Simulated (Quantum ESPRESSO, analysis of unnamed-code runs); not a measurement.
# Vibrations at C_N in AlN (P6_3mc) from displaced atoms (Quantum ESPRESSO)

Aim: the highest vibrational modes at C_N in AlN (P6_3mc), charge −1, from forces under small displacements. Model: a cell of 128 host atoms with 1 N taken out and 1 C put in.

Method: Quantum ESPRESSO plane-wave DFT, PBE, GBRV 1.5 PBE potentials; relaxation and finite-displacement force constants of a defect supercell, in Quantum ESPRESSO 7.5.

### Step 1. The starting structure

The cell holds 128 atoms: 64 Al, 63 N and 1 C. Its edges and angles: a = 14.788 Å, b = 14.788 Å, c = 11.841 Å, α = 125.2°, β = 125.2°, γ = 94.4°. It derives from AlN. Nearest the centre at fractional (0.554, 0.637, 0.750): C121 at 0.03 Å, Al117 at 1.88 Å, Al102 at 1.90 Å, Al55 at 1.92 Å, Al51 at 1.92 Å, N112 at 3.08 Å, N32 at 3.09 Å, N109 at 3.09 Å. The cell carries charge −1.

The host's cell was relaxed beforehand at this level; the supercell's shortest repeat is 11.8 Å, and it is sampled at the zone centre.

### Step 2. Relaxation

Harmonic modes want a structure without forces; the start is slightly displaced and has no symmetry.

pw.in

```
&CONTROL
  calculation = 'relax'
  prefix = 'pwscf'
  outdir = './tmp'
  pseudo_dir = './pseudo'
  tprnfor = .true.
  disk_io = 'low'
  nstep = 90
  forc_conv_thr = 0.00047
  etot_conv_thr = 0.0001
/
&SYSTEM
  ibrav = 0
  nat = 128
  ntyp = 3
  ecutwfc = 45
  ecutrho = 360
  nbnd = 264
  occupations = 'smearing'
  smearing = 'fd'
  degauss = 0.00073499
  tot_charge = -1
  nosym = .true.
/
&ELECTRONS
  conv_thr = 1d-07
  electron_maxstep = 100
  mixing_beta = 0.5
/
&IONS
  ion_dynamics = 'bfgs'
/
ATOMIC_SPECIES
Al    26.9815 al_pbe_v1.uspp.F.UPF
N     14.0070 n_pbe_v1.2.uspp.F.UPF
C     12.0110 c_pbe_v1.2.uspp.F.UPF
CELL_PARAMETERS angstrom
  -9.3970840448    5.4254089997   10.0476192050
   9.3970840448   -5.4254089997   10.0476192050
   3.1323612149    5.4254090000  -10.0476192050
ATOMIC_POSITIONS crystal
Al     0.2083655357    0.0414938528    0.0006209444
Al     0.2067884437    0.2893698449    0.2479910067
[... 5 atom lines left out ...]
Al     0.4149409045    0.3322021721    0.2470904065
[... 3 atom lines left out ...]
N      0.3043732704    0.3860049970    0.2512315307
[... 2 atom lines left out ...]
N      0.2629623592    0.1781097844    0.2486912704
[... 4 atom lines left out ...]
Al     0.4596414294    0.2927792844    0.5037817019
[... 11 atom lines left out ...]
N      0.2622708154    0.4302007970    0.5012483881
[... 2 atom lines left out ...]
Al     0.4606394637    0.5426176414    0.2548510751
Al     0.4588091382    0.7912535269   -0.0003210519
[... 9 atom lines left out ...]
N      0.0115473853    0.9299855169    0.2515895313
[... 2 atom lines left out ...]
Al     0.2073292101    0.5407961765    0.4966010171
[... 1 atom line left out ...]
Al     0.4572873970    0.5400152083    0.7484912672
[... 3 atom lines left out ...]
Al     0.4143248480    0.5836812811    0.4986697275
Al     0.4146046956    0.8317318828    0.7455917109
[... 2 atom lines left out ...]
N      0.3028252619    0.6356723700    0.4961515305
[... 3 atom lines left out ...]
N      0.2630691344    0.6806739277    0.7528195836
[... 3 atom lines left out ...]
Al     0.9593209445    0.0410616859    0.2525959559
[... 22 atom lines left out ...]
N      0.5516496743    0.3871710796    0.4986739091
[... 3 atom lines left out ...]
N      0.5111540264    0.4276897324    0.7500991176
[... 2 atom lines left out ...]
Al     0.7062627326    0.5392005071   -0.0014722452
Al     0.7101746385    0.7947199365    0.2538781188
[... 1 atom line left out ...]
Al     0.9579162642    0.7910886289   -0.0007238783
[... 1 atom line left out ...]
Al     0.6668090385    0.8332209729   -0.0020103544
[... 1 atom line left out ...]
Al     0.9170502282    0.8324353710    0.2485336210
[... 1 atom line left out ...]
N      0.5511316163    0.8856972320   -0.0031720256
N      0.8041571080    0.6358561597    0.0008113895
N      0.8053827573    0.8883532420    0.2538518663
N      0.5121059349    0.6779200884   -0.0003232456
[... 1 atom line left out ...]
N      0.7607823788    0.6772802638    0.2492703142
N      0.7592927525    0.9272033239   -0.0022036942
Al     0.7077126739    0.5432038429    0.4996544658
Al     0.7089287488    0.7939077702    0.7523626640
[... 2 atom lines left out ...]
Al     0.6645496953    0.5830163346    0.7491953101
[... 3 atom lines left out ...]
C      0.5565376258    0.6391806312    0.7544822089
[... 3 atom lines left out ...]
N      0.5113799062    0.6780711388    0.4981480133
[... 1 atom line left out ...]
N      0.7616333062    0.6769373823    0.7484823235
N      0.7611445699    0.9263522355    0.4988626959
K_POINTS gamma
```

Started as:

```sh
> OMP_NUM_THREADS=1 mpirun -n 4 pw.x -in pw.in > pw.out
```

The log of the run:

```text
[shortened: banners, details of potentials and solvers, and blank lines are left out]
     gamma-point specific algorithms are used
     one sub-group per band group will be used
     scalapack distributed-memory algorithm (size of sub-group:  2*  2 procs)
     bravais-lattice index     =            0
     lattice parameter (alat)  =      27.9459  a.u.
     unit-cell volume          =    9218.3690 (a.u.)^3
     number of atoms/cell      =          128
     number of atomic types    =            3
     number of electrons       =       512.00
     number of Kohn-Sham states=          264
     kinetic-energy cutoff     =      45.0000  Ry
     charge density cutoff     =     360.0000  Ry
     scf convergence threshold =      1.0E-07
     mixing beta               =       0.5000
     number of iterations used =            8  plain     mixing
     energy convergence thresh.=      1.0E-04
     force convergence thresh. =      4.7E-04
     Exchange-correlation= SLA  PW   PBE  PBE
                           (   1   4   3   4   0   0   0)
     nstep                     =           90
     crystal axes: (cart. coord. in units of alat)
               a(1) = (  -0.635439   0.366871   0.679429 )
               a(2) = (   0.635439  -0.366871   0.679429 )
               a(3) = (   0.211813   0.366871  -0.679429 )
     PseudoPot. # 1 for Al read from file:
     al_pbe_v1.uspp.F.UPF
     Pseudo is Ultrasoft + core correction, Zval =  3.0
[...]
PseudoPot. # 2 for N  read from file:
     n_pbe_v1.2.uspp.F.UPF
     Pseudo is Ultrasoft + core correction, Zval =  5.0
     PseudoPot. # 3 for C  read from file:
     c_pbe_v1.2.uspp.F.UPF
     Pseudo is Ultrasoft + core correction, Zval =  4.0
     atomic species   valence    mass     pseudopotential
     Al                3.00    26.98150     Al( 1.00)
     N                 5.00    14.00700     N ( 1.00)
     C                 4.00    12.01100     C ( 1.00)
     No symmetry found
     site n.     atom                  positions (alat units)
         1        Al     tau(   1) = (  -0.1059052   0.0614482   0.1693397  )
         2        Al     tau(   2) = (   0.1050031   0.0606840   0.1686120  )
         3        Al     tau(   3) = (  -0.2117520   0.2459399   0.1691185  )
         4        Al     tau(   4) = (  -0.1065358   0.0616420   0.5096941  )
[...]
number of k points=     1  Fermi-Dirac smearing, width (Ry)=  0.0007
                       cart. coord. in units 2pi/alat
        k(    1) = (   0.0000000   0.0000000   0.0000000), wk =   2.0000000
     Dense  grid:   531712 G-vectors     FFT dimensions: ( 180, 180, 135)
     Smooth grid:   187945 G-vectors     FFT dimensions: ( 120, 120,  96)
     starting charge     510.8416, renormalised to     512.0000
     Self-consistent Calculation
     iteration #  1     ecut=    45.00 Ry     beta= 0.50
     total energy              =   -1710.01936545 Ry
     estimated scf accuracy    <      38.04575375 Ry
     iteration #  2     ecut=    45.00 Ry     beta= 0.50
     total energy              =   -1721.22399032 Ry
     estimated scf accuracy    <       3.89006620 Ry
     iteration #  3     ecut=    45.00 Ry     beta= 0.50
     total energy              =   -1721.38580918 Ry
     estimated scf accuracy    <       0.43912617 Ry
[...]
c_bands:  1 eigenvalues not converged
[...]
[... 66 further cycles ...]
[...]
estimated scf accuracy    <       0.00000048 Ry
     iteration #  4     ecut=    45.00 Ry     beta= 0.50
     total energy              =   -1721.60826601 Ry
     estimated scf accuracy    <       0.00000005 Ry
     iteration #  5     ecut=    45.00 Ry     beta= 0.50
     total energy              =   -1721.60826601 Ry
     estimated scf accuracy    <          9.6E-09 Ry
     iteration #  6     ecut=    45.00 Ry     beta= 0.50
     End of self-consistent calculation
          k = 0.0000 0.0000 0.0000 ( 23466 PWs)   bands (ev):
    -8.2061  -7.4825  -7.4698  -7.3562  -7.3500  -7.3232  -7.3194  -7.2927
    -7.2773  -7.2770  -7.2370  -7.2067  -7.0535  -6.7287  -6.7137  -6.7093
    -6.6473  -6.3838  -6.3741  -6.2957  -6.2872  -6.2812  -6.2777  -6.2673
    -6.2587  -6.2381  -6.2364  -6.1847  -6.1831  -6.1254  -6.1098  -6.1059
[...]
the Fermi energy is    10.0424 ev
!    total energy              =   -1721.60826601 Ry
     estimated scf accuracy    <          7.2E-10 Ry
     smearing contrib. (-TS)   =       0.00000000 Ry
     internal energy E=F+TS    =   -1721.60826601 Ry
     The total energy is F=E-TS. E is the sum of the following terms:
     one-electron contribution =     -79.97368668 Ry
     hartree contribution      =     365.44638098 Ry
     xc contribution           =    -631.34746258 Ry
     ewald contribution        =   -1375.73349773 Ry
     convergence has been achieved in   6 iterations
     Forces acting on atoms (cartesian axes, Ry/au):
     atom    1 type  1   force =     0.00016559   -0.00008882   -0.00011371
     atom    2 type  1   force =     0.00008327   -0.00014989    0.00001783
     atom    3 type  1   force =     0.00003846    0.00036561    0.00012510
     atom    4 type  1   force =     0.00027616   -0.00000426   -0.00005372
[...]
Total force =     0.003530     Total SCF correction =     0.000047
     Energy error            =      3.0E-05 Ry
     Gradient error          =      5.1E-04 Ry/Bohr
     number of scf cycles    =  11
     number of bfgs steps    =  10
     energy             old  =   -1721.6082362130 Ry
     energy             new  =   -1721.6082660149 Ry
     CASE: energy            _new < energy            _old
     new trust radius        =       0.0028141537 bohr
     new conv_thr            =       0.0000000010 Ry
ATOMIC_POSITIONS (crystal)
Al               0.2079383572        0.0415319618       -0.0000979809
Al               0.2083766547        0.2923026670        0.2509055774
Al               0.4582224115        0.0415107192        0.2498365044
Al               0.4577141675        0.2910718977        0.0001025764
[...]
Self-consistent Calculation
     iteration #  1     ecut=    45.00 Ry     beta= 0.50
     total energy              =   -1721.60828235 Ry
     estimated scf accuracy    <       0.00001025 Ry
     iteration #  2     ecut=    45.00 Ry     beta= 0.50
     total energy              =   -1721.60828367 Ry
     estimated scf accuracy    <       0.00000118 Ry
     iteration #  3     ecut=    45.00 Ry     beta= 0.50
     total energy              =   -1721.60828390 Ry
     estimated scf accuracy    <       0.00000027 Ry
     iteration #  4     ecut=    45.00 Ry     beta= 0.50
     total energy              =   -1721.60828395 Ry
     estimated scf accuracy    <       0.00000003 Ry
     iteration #  5     ecut=    45.00 Ry     beta= 0.50
     total energy              =   -1721.60828395 Ry
     estimated scf accuracy    <          5.3E-09 Ry
     iteration #  6     ecut=    45.00 Ry     beta= 0.50
     End of self-consistent calculation
          k = 0.0000 0.0000 0.0000 ( 23466 PWs)   bands (ev):
    -8.2061  -7.4826  -7.4697  -7.3561  -7.3500  -7.3231  -7.3195  -7.2929
    -7.2775  -7.2773  -7.2372  -7.2065  -7.0536  -6.7289  -6.7138  -6.7091
    -6.6473  -6.3840  -6.3741  -6.2954  -6.2871  -6.2813  -6.2778  -6.2674
    -6.2588  -6.2382  -6.2364  -6.1847  -6.1831  -6.1253  -6.1098  -6.1060
[...]
the Fermi energy is    10.0421 ev
!    total energy              =   -1721.60828395 Ry
     estimated scf accuracy    <          3.7E-10 Ry
     smearing contrib. (-TS)   =       0.00000000 Ry
     internal energy E=F+TS    =   -1721.60828395 Ry
     The total energy is F=E-TS. E is the sum of the following terms:
     one-electron contribution =     -79.96879117 Ry
     hartree contribution      =     365.44381560 Ry
     xc contribution           =    -631.34730501 Ry
     ewald contribution        =   -1375.73600337 Ry
     convergence has been achieved in   6 iterations
     Forces acting on atoms (cartesian axes, Ry/au):
     atom    1 type  1   force =     0.00016833    0.00010300   -0.00008381
     atom    2 type  1   force =    -0.00001952   -0.00011761    0.00012760
     atom    3 type  1   force =     0.00006007    0.00030605   -0.00000818
     atom    4 type  1   force =     0.00027106    0.00001652    0.00006421
[...]
Total force =     0.002852     Total SCF correction =     0.000029
     Energy error            =      1.8E-05 Ry
     Gradient error          =      4.5E-04 Ry/Bohr
     bfgs converged in  12 scf cycles and  11 bfgs steps
     (criteria: energy <  1.0E-04 Ry, force <  4.7E-04 Ry/Bohr)
     End of BFGS Geometry Optimization
     Final energy             =   -1721.6082839525 Ry
Begin final coordinates
ATOMIC_POSITIONS (crystal)
Al               0.2079383572        0.0415319618       -0.0000979809
Al               0.2083766547        0.2923026670        0.2509055774
Al               0.4582224115        0.0415107192        0.2498365044
Al               0.4577141675        0.2910718977        0.0001025764
[...]
End final coordinates
   JOB DONE.
```

It took 15 min on 4 MPI ranks of Arm Neoverse V2, shared host; peak memory 3 GiB; 59 min of CPU time.

The steps of the relaxation:

```
step  energy less that of the first step (eV)
   0                                   0.0000
   1                                  -0.8337
   2                                  -0.9783
   3                                  -1.0079
   4                                  -1.0274
   5                                  -1.0362
   6                                  -1.0405
   7                                  -1.0421
   8                                  -1.0432
   9                                  -1.0439
  10                                  -1.0443
  11                                  -1.0446
```

The atoms that moved most (Å):

```csv
atom,dx,dy,dz,length
Al114,-0.023,-0.006,-0.073,0.077
N112,0.025,0.032,0.045,0.061
N90,-0.051,0.026,0.003,0.058
Al84,0.030,0.047,0.005,0.056
N12,-0.001,-0.048,0.010,0.049
N32,-0.015,-0.015,-0.039,0.045
Al17,0.007,-0.036,-0.021,0.042
Al35,-0.005,-0.039,0.013,0.041
```

From the first step to the last the energy fell by 1.045 eV, and the largest move was 0.08 Å (Al114).

### Step 3. Displaced atoms

Forces at +u and −u give one row of force constants by a central difference; the threshold is tighter, since small differences of forces are read.

5 atoms, the light atom and those nearest to it (Al51, Al55, Al102, Al117 and C121) are moved by ±0.015 Å along x, y and z, one at a time: 30 runs. The first:

pw.in

```
&CONTROL
  calculation = 'scf'
  prefix = 'pwscf'
  outdir = './tmp'
  pseudo_dir = './pseudo'
  tprnfor = .true.
  disk_io = 'low'
/
&SYSTEM
  ibrav = 0
  nat = 128
  ntyp = 3
  ecutwfc = 45
  ecutrho = 360
  nbnd = 264
  occupations = 'smearing'
  smearing = 'fd'
  degauss = 0.00073499
  tot_charge = -1
  nosym = .true.
/
&ELECTRONS
  conv_thr = 3d-09
  electron_maxstep = 100
  mixing_beta = 0.5
  startingpot = 'file'
  startingwfc = 'file'
/
ATOMIC_SPECIES
Al    26.9815 al_pbe_v1.uspp.F.UPF
N     14.0070 n_pbe_v1.2.uspp.F.UPF
C     12.0110 c_pbe_v1.2.uspp.F.UPF
CELL_PARAMETERS angstrom
  -9.3970840448    5.4254089997   10.0476192050
   9.3970840448   -5.4254089997   10.0476192050
   3.1323612149    5.4254090000  -10.0476192050
ATOMIC_POSITIONS crystal
Al     0.2079383572    0.0415319618   -0.0000979809
Al     0.2083766547    0.2923026670    0.2509055774
[... 48 atom lines left out ...]
Al     0.4592974943    0.5437706964    0.7509090260
[... 3 atom lines left out ...]
Al     0.4165095874    0.5830583810    0.4994810161
[... 46 atom lines left out ...]
Al     0.6666565011    0.8332814437   -0.0001728705
[... 11 atom lines left out ...]
Al     0.7046864853    0.7881024997    0.7496103971
[... 2 atom lines left out ...]
Al     0.6666973423    0.5832481450    0.7496196503
[... 3 atom lines left out ...]
C      0.5548439143    0.6380128060    0.7497102586
[... 6 atom lines left out ...]
N      0.7613196935    0.9280533058    0.5000368237
K_POINTS gamma
```

The log of the run:

```text
[shortened: banners, details of potentials and solvers, and blank lines are left out]
[banner, memory and clock lines left out]
     gamma-point specific algorithms are used
     one sub-group per band group will be used
     bravais-lattice index     =            0
     lattice parameter (alat)  =      27.9459  a.u.
     unit-cell volume          =    9218.3690 (a.u.)^3
     number of atoms/cell      =          128
     number of atomic types    =            3
     number of electrons       =       512.00
     number of Kohn-Sham states=          264
     kinetic-energy cutoff     =      45.0000  Ry
     charge density cutoff     =     360.0000  Ry
     scf convergence threshold =      3.0E-09
     mixing beta               =       0.5000
     number of iterations used =            8  plain     mixing
     Exchange-correlation= SLA  PW   PBE  PBE
                           (   1   4   3   4   0   0   0)
     crystal axes: (cart. coord. in units of alat)
[...]
The initial density is read from file :
     ./tmp/pwscf.save/charge-density
     Self-consistent Calculation
     iteration #  1     ecut=    45.00 Ry     beta= 0.50
     total energy              =   -1721.60780247 Ry
     estimated scf accuracy    <       0.00092876 Ry
     iteration #  2     ecut=    45.00 Ry     beta= 0.50
[...]
total energy              =   -1721.60813270 Ry
     estimated scf accuracy    <          4.2E-09 Ry
     iteration #  8     ecut=    45.00 Ry     beta= 0.50
[...]
k = 0.0000 0.0000 0.0000 ( 23466 PWs)   bands (ev):
    -8.2061  -7.4821  -7.4703  -7.3563  -7.3502  -7.3228  -7.3192  -7.2925
[...]
the Fermi energy is    10.0421 ev
!    total energy              =   -1721.60813270 Ry
     estimated scf accuracy    <          9.3E-10 Ry
[...]
convergence has been achieved in   8 iterations
     Forces acting on atoms (cartesian axes, Ry/au):
     atom    1 type  1   force =     0.00032681    0.00017577   -0.00012565
[...]
Total force =     0.012447     Total SCF correction =     0.000044
```

It took 80 s on 4 MPI ranks; peak memory 2.1 GiB.

Force on C121 when it is itself moved (eV/Å):

```
move       Fx       Fy       Fz
  −x   0.3630  -0.0061  -0.0015
  +x  -0.3863  -0.0045  -0.0002
  −y  -0.0125   0.3820  -0.0005
  +y  -0.0108  -0.3646  -0.0012
  −z  -0.0123   0.0021   0.3414
  +z  -0.0110   0.0013  -0.3168
```

The 30 runs took 40 min together.

### Step 4. The modes

The force constants among the moved atoms are symmetrised, corrected on the diagonal by the sum over all atoms, weighted by the masses and diagonalised.

Frequencies (cm⁻¹): 315, 328, 328, 397, 397, 411, 429, 440, 441, 444, 444, 541, 773, 822, 825.

The highest, neighbours within 1.3 cm⁻¹ together:

```csv
mode (cm⁻¹),modes,mostly on,share
825,1,C121,0.80
822,1,C121,0.80
773,1,C121,0.80
541,1,4 Al atoms,1.00
444,2,3 Al atoms,0.99
440,2,4 Al atoms,1.00
429,1,4 Al atoms,1.00
411,1,3 Al atoms,1.00
```

With one mass changed (modes that lie mostly on that atom and can be followed):

| atom | new mass (u) | mode (cm⁻¹) | with the new mass (cm⁻¹) | old over new |
| --- | --- | --- | --- | --- |
| C121 | 13.003 | 825 | 799 | 1.032 |
| C121 | 13.003 | 822 | 797 | 1.032 |
| C121 | 13.003 | 773 | 749 | 1.032 |

### Step 5. Outcome

| Quantity | Value |
| --- | --- |
| atoms displaced | 5 |
| highest modes | 825, 822, 773, 541 cm⁻¹ |
| highest mode lies on | C121, share 0.80 |

The highest mode lies at 825 cm⁻¹, with a share of 0.80 on C121. In the relaxed cell the nearest neighbours of C121 are Al117 at 1.90 Å, Al102 at 1.90 Å and Al55 at 1.90 Å. A mass of 13.00 u on C121 moves the 825 cm⁻¹ mode to 799 cm⁻¹, a ratio of 1.032 against 1.040 for the atom alone on a fixed wall. The host's spectrum isn't part of this session; modes inside it are discrete here only because the other atoms are held. The runs told in this session's steps took 54 min of wall time together, on 4 MPI ranks. Limits: harmonic modes at zero temperature, one cell at the zone centre, and PBE's own bond lengths, which move frequencies by a few per cent; hydrogen in a bridge or a short hydrogen bond is strongly anharmonic, and modes on the outer displaced atoms depend on the cut.

[Logs are printed without paths, hosts, clocks, repeated set-up lines and the standing remarks that a program may print on its own settings, such as how far it seeks lower states.]

[Hosts, paths, dates, database ids (printed as entryN), source tags and the programs' standing remarks are cut or masked in the printed files.]
